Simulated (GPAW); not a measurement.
**Quasiparticle gap of CuCl (Nantokite) in GPAW**

How does a plane-wave GW calculation on CuCl (Nantokite) run from the first input to the gap?

Main program and level: GPAW 26.7.0; PBE and many-body steps on it, plane waves.

This is a report of a sequence of runs, with most program output left out.

The database entry behind the starting cell differs from later determinations by our own check (0.1 to 0.3 % short, probably kX units), so it need not match the best structure at ambient conditions.

## (1) The starting structure

Symmetry: F-43m, No. 216, cubic system. Conventional cell: a = 5.406 Å, b = 5.406 Å, c = 5.406 Å, α = 90.00°, β = 90.00°, γ = 90.00°. Nearest to Cu lie 4 Cl at 2.34 Å. Nearest to Cl lie 4 Cu at 2.34 Å. Farther neighbours and most contacts between anions are not listed.

The cell and positions come from the Crystallography Open Database and are kept as given unless a step says otherwise.

## (2) Ground state

This step: GPAW 26.7.0; DFT, PBE, plane waves, PAW.

The ground-state density comes first.

Input file run.py:

```python
import json
import numpy as np
from gpaw.mpi import world
from ase import Atoms
from gpaw import GPAW, PW, FermiDirac

atoms = Atoms(['Cu', 'Cl'],
    cell=[[0.0000000000, 2.7028500000, 2.7028500000],
      [2.7028500000, 0.0000000000, 2.7028500000],
      [2.7028500000, 2.7028500000, 0.0000000000]],
    scaled_positions=[[0.0000000000, 0.0000000000, 0.0000000000],
      [0.2500000000, 0.2500000000, 0.2500000000]],
    pbc=(True, True, True))
calc = GPAW(mode=PW(600),
    xc='PBE',
    kpts={'size': (8, 8, 8), 'gamma': True},
    occupations=FermiDirac(0.001),
    nbands=-7,
    convergence={'density': 1e-6, 'bands': -3},
    maxiter=100,
    txt='gs.txt')
atoms.calc = calc
res = {'energy': atoms.get_potential_energy()}
kpts = calc.get_ibz_k_points()
res['kpts'] = kpts
res['eigenvalues'] = [calc.get_eigenvalues(kpt=k) for k in range(len(kpts))]
res['n_electrons'] = calc.get_number_of_electrons()
calc.write('gs.gpw')

if world.rank == 0:
    with open('result.json', 'w') as f:
        json.dump(res, f, default=lambda x: x.tolist())
```

On the command line:

```console
mpirun -n 8 gpaw python run.py
```

It took 4.3 s on 8 MPI ranks of Intel Xeon 6975P-C (Granite Rapids), shared host; peak memory 1.3 GiB; 33 s of CPU time.

This step gave:

- total energy: -6.248 eV
- gap: 0.5426 eV
- k of the valence top: 0, 0, 0
- k of the conduction bottom: 0, 0, 0
- least direct gap: 0.5426 eV

The gap is direct, at Γ.

## (3) Bands along the symmetry lines

Levels along a band path, at the cheap level, show where the edges lie and whether the meshes to come will hold them.

Input file run.py:

```python
import json
import numpy as np
from gpaw.mpi import world
from gpaw import GPAW

path = [[0.000000, 0.000000, 0.000000],
    [-0.062500, -0.062500, 0.000000],
    [-0.125000, -0.125000, 0.000000],
    [-0.187500, -0.187500, 0.000000],
    [-0.250000, -0.250000, 0.000000],
    [-0.312500, -0.312500, 0.000000],
    [-0.375000, -0.375000, 0.000000],
    [-0.437500, -0.437500, 0.000000],
    [-0.500000, -0.500000, 0.000000],
    [-0.484375, -0.484375, 0.031250],
    [-0.468750, -0.468750, 0.062500],
    [-0.453125, -0.453125, 0.093750],
    [-0.437500, -0.437500, 0.125000],
    [-0.421875, -0.421875, 0.156250],
    [-0.406250, -0.406250, 0.187500],
    [-0.390625, -0.390625, 0.218750],
    [-0.375000, -0.375000, 0.250000],
    [-0.375000, 0.000000, 0.375000],
    [-0.328125, 0.000000, 0.328125],
    [-0.281250, 0.000000, 0.281250],
    [-0.234375, 0.000000, 0.234375],
    [-0.187500, 0.000000, 0.187500],
    [-0.140625, 0.000000, 0.140625],
    [-0.093750, 0.000000, 0.093750],
    [-0.046875, 0.000000, 0.046875],
    [0.000000, 0.000000, 0.000000],
    [0.000000, 0.000000, 0.062500],
    [0.000000, 0.000000, 0.125000],
    [0.000000, 0.000000, 0.187500],
    [0.000000, 0.000000, 0.250000],
    [0.000000, 0.000000, 0.312500],
    [0.000000, 0.000000, 0.375000],
    [0.000000, 0.000000, 0.437500],
    [-0.000000, -0.000000, 0.500000],
    [-0.062500, -0.031250, 0.468750],
    [-0.125000, -0.062500, 0.437500],
    [-0.187500, -0.093750, 0.406250],
    [-0.250000, -0.125000, 0.375000],
    [-0.312500, -0.156250, 0.343750],
    [-0.375000, -0.187500, 0.312500],
    [-0.437500, -0.218750, 0.281250],
    [-0.500000, -0.250000, 0.250000],
    [-0.500000, -0.281250, 0.218750],
    [-0.500000, -0.312500, 0.187500],
    [-0.500000, -0.343750, 0.156250],
    [-0.500000, -0.375000, 0.125000],
    [-0.500000, -0.406250, 0.093750],
    [-0.500000, -0.437500, 0.062500],
    [-0.500000, -0.468750, 0.031250],
    [-0.500000, -0.500000, 0.000000]]
calc = GPAW('gs.gpw').fixed_density(kpts=path,
    symmetry='off',
    nbands=19,
    convergence={'bands': 15},
    txt='bands.txt')
res = {}
kpts = calc.get_ibz_k_points()
res['kpts'] = kpts
res['eigenvalues'] = [calc.get_eigenvalues(kpt=k) for k in range(len(kpts))]
res['n_electrons'] = calc.get_number_of_electrons()

if world.rank == 0:
    with open('result.json', 'w') as f:
        json.dump(res, f, default=lambda x: x.tolist())
```

On the command line:

```console
mpirun -n 8 gpaw python run.py
```

It took 4.6 s on 8 MPI ranks; peak memory 1.4 GiB; 34 s of CPU time.

Numbers from this step:

- gap: 0.5426 eV
- k of the valence top: 0, 0, 0
- k of the conduction bottom: 0, 0, 0
- least direct gap: 0.5426 eV

The gap is 0.543 eV, as in the run before at this level.

The electronic bands at the labelled points (eV, zero at the top of the highest filled band):

| point | band 6 | band 7 | band 8 | band 9 | band 10 | band 11 | band 12 | band 13 |
| --- | --- | --- | --- | --- | --- | --- | --- | --- |
| Γ | -1.50 | 0.00 | 0.00 | 0.00 | 0.54 | 6.65 | 6.65 | 6.65 |
| halfway | -1.41 | -0.64 | -0.61 | -0.61 | 2.82 | 4.96 | 8.16 | 8.16 |
| X | -1.39 | -1.31 | -1.11 | -1.11 | 3.43 | 4.45 | 8.77 | 10.97 |
| halfway | -1.43 | -1.35 | -1.05 | -1.04 | 3.71 | 4.64 | 8.54 | 10.19 |
| U | -1.43 | -1.35 | -1.03 | -0.88 | 4.20 | 5.11 | 8.05 | 9.15 |
| jump to K | -1.43 | -1.35 | -1.03 | -0.88 | 4.20 | 5.11 | 8.05 | 9.15 |
| halfway | -1.44 | -0.92 | -0.73 | -0.26 | 3.00 | 5.92 | 6.69 | 7.45 |
| Γ | -1.50 | 0.00 | 0.00 | 0.00 | 0.54 | 6.65 | 6.65 | 6.65 |
| halfway | -1.51 | -0.84 | -0.26 | -0.26 | 2.20 | 6.01 | 7.15 | 7.15 |
| L | -1.43 | -1.37 | -0.57 | -0.57 | 2.89 | 6.81 | 7.09 | 7.09 |
| halfway | -1.47 | -1.32 | -0.91 | -0.69 | 4.14 | 5.58 | 6.99 | 8.23 |
| W | -1.59 | -1.33 | -1.12 | -0.79 | 5.05 | 5.21 | 7.40 | 7.78 |
| halfway | -1.52 | -1.33 | -1.12 | -0.91 | 4.05 | 4.79 | 8.31 | 9.08 |
| X | -1.39 | -1.31 | -1.11 | -1.11 | 3.43 | 4.45 | 8.77 | 10.97 |

## (4) Empty states on the mesh, 6×6×6 mesh, 597 bands

The sums over transitions need many empty states on a uniform mesh; this step solves for them.

Input file run.py:

```python
import json
import numpy as np
from gpaw.mpi import world
from gpaw import GPAW

calc = GPAW('gs.gpw').fixed_density(kpts={'size': (6, 6, 6), 'gamma': True},
    parallel={'domain': 1, 'band': 1},
    txt='nscf.txt')
calc.diagonalize_full_hamiltonian(nbands=597)
calc.write('full.gpw', mode='all')
res = {}
kpts = calc.get_ibz_k_points()
res['kpts'] = kpts
res['eigenvalues'] = [calc.get_eigenvalues(kpt=k) for k in range(len(kpts))]
res['n_electrons'] = calc.get_number_of_electrons()

if world.rank == 0:
    with open('result.json', 'w') as f:
        json.dump(res, f, default=lambda x: x.tolist())
```

On the command line:

```console
mpirun -n 8 gpaw python run.py
```

The job ended after 8.2 s (8 MPI ranks; peak memory 2.6 GiB; 63 s of CPU time).

Numbers from this step:

- gap: 0.5426 eV
- k of the valence top: 0, 0, 0
- k of the conduction bottom: 0, 0, 0
- least direct gap: 0.5426 eV
- k points computed: 16
- lowest point of the top converged band, above the valence top: 338.9758 eV

On this mesh the gap is 0.543 eV.

## (5) Screening and self-energy, 6×6×6 mesh, 272 bands, screening to 210 eV

G0W0 replaces the xc potential by the self-energy, built once from these orbitals. Only a window of levels is corrected, while the sums run over the empty bands that the input names.

This step: G0W0 on PBE, plane waves, PAW.

Input file run.py:

```python
import json
import numpy as np
from gpaw.mpi import world
from gpaw.response.g0w0 import G0W0

gw = G0W0('full.gpw',
    filename='gw',
    kpts=[0],
    bands=(7, 11),
    ecut=210,
    nbands=272,
    integrate_gamma='WS',
    ppa=True)
gw.calculate()
res = {mode: {k: v for k, v in r.items() if k != 'sigma_eskwn'}
       for mode, r in gw.all_results.items()}

if world.rank == 0:
    with open('result.json', 'w') as f:
        json.dump(res, f, default=lambda x: x.tolist())
```

On the command line:

```console
mpirun -n 8 gpaw python run.py
```

Run time: 3.7 min. Hardware: 8 MPI ranks; peak memory 2.8 GiB.

This step gave:

```
G0W0 gap on the points computed              : 1.486 eV
least direct G0W0 gap on the computed points : 1.486 eV
Z at the valence top                         : 0.7296
Z at the conduction bottom                   : 0.8192
starting gap on the mesh                     : 0.5426 eV
k of the valence top                         : 0, 0, 0
k of the conduction bottom                   : 0, 0, 0
```

The gap on the mesh goes from 0.54 eV to 1.49 eV, a correction of +0.94 eV.

Limits: finite bands, cutoff and mesh; d shell near the gap, gap tends to lie low; coarse k mesh. v1 is the top filled band, c1 the lowest empty one. The levels before and after the correction (eV, zero at the valence-band top of each column):

|  | conduction bottom | valence top |
| --- | --- | --- |
| Kohn-Sham | 0.54 | 0.00 |
| G0W0 | 1.49 | 0.00 |

|  | level | energy (eV) |
| --- | --- | --- |
| Kohn-Sham | Γ v2-v1 | 0.000 |
| Kohn-Sham | Γ c1 | 0.543 |
| Kohn-Sham | Γ c2 | 6.648 |
| G0W0 | Γ v2-v1 | 0.000 |
| G0W0 | Γ c1 | 1.486 |
| G0W0 | Γ c2 | 7.950 |

## (6) Where the time went

Times are wall times on 8 MPI ranks of Intel Xeon 6975P-C (Granite Rapids), shared host, good to a factor of about two.

| step | time | share | memory (GiB) |
| --- | --- | --- | --- |
| ground state | 4.3 s | 2 % | 1.3 |
| bands along the symmetry lines | 4.6 s | 2 % | 1.4 |
| empty states on the mesh | 8.2 s | 3 % | 2.6 |
| screening and self-energy | 3.7 min | 93 % | 2.8 |

## (7) Results

| Item | Value |
| --- | --- |
| PBE gap | 0.54 eV, direct |
| G0W0 gap on the mesh | 1.49 eV |
| GW settings | 6×6×6 mesh, 272 bands, screening to 210 eV, Godby-Needs plasmon pole |
| known limits | not at the basis limit; d shell near the gap, gap tends to lie low; coarse k mesh |

In words: G0W0 moves the gap on the mesh from 0.54 eV to 1.49 eV (+0.94 eV), with Z of 0.73 and 0.82 at the edges. Only 1 of the mesh's irreducible points was corrected, so a valley elsewhere could overtake. The dearest step here is «screening and self-energy». Bands and cutoff are finite, so the gap is not at the basis limit. The miss can reach some tenths of an eV and take either sign; the mesh is an error of its own. These stock PAW sets were not made for GW. In the G0W0 run levels were corrected at 1 k point alone, so a gap called «on the mesh» is the least over those, and an edge elsewhere would be missed. The 6×6×6 mesh is coarse for this cell, which bears on the long-range parts of exchange and screening. A d shell, filled or nearly so, lies near the gap. One-shot GW converges very slowly in bands there, not always from below, and on a semilocal start the gap tends to come out low; starts rich in exact exchange can overshoot instead.

[Paths, hosts, dates, memory and timing lines, banners, echoed tables and standing remarks are left out of the program output.]

[Logs are printed without paths, hosts, clocks, repeated set-up lines and the standing remarks that a program may print on its own settings, such as how far it seeks lower states.]

[Runs of the session that timed out or met a known fault of the program may be left out.]

[Hosts, paths, dates, database ids (printed as entryN), source tags and the programs' standing remarks are cut or masked in the printed files.]
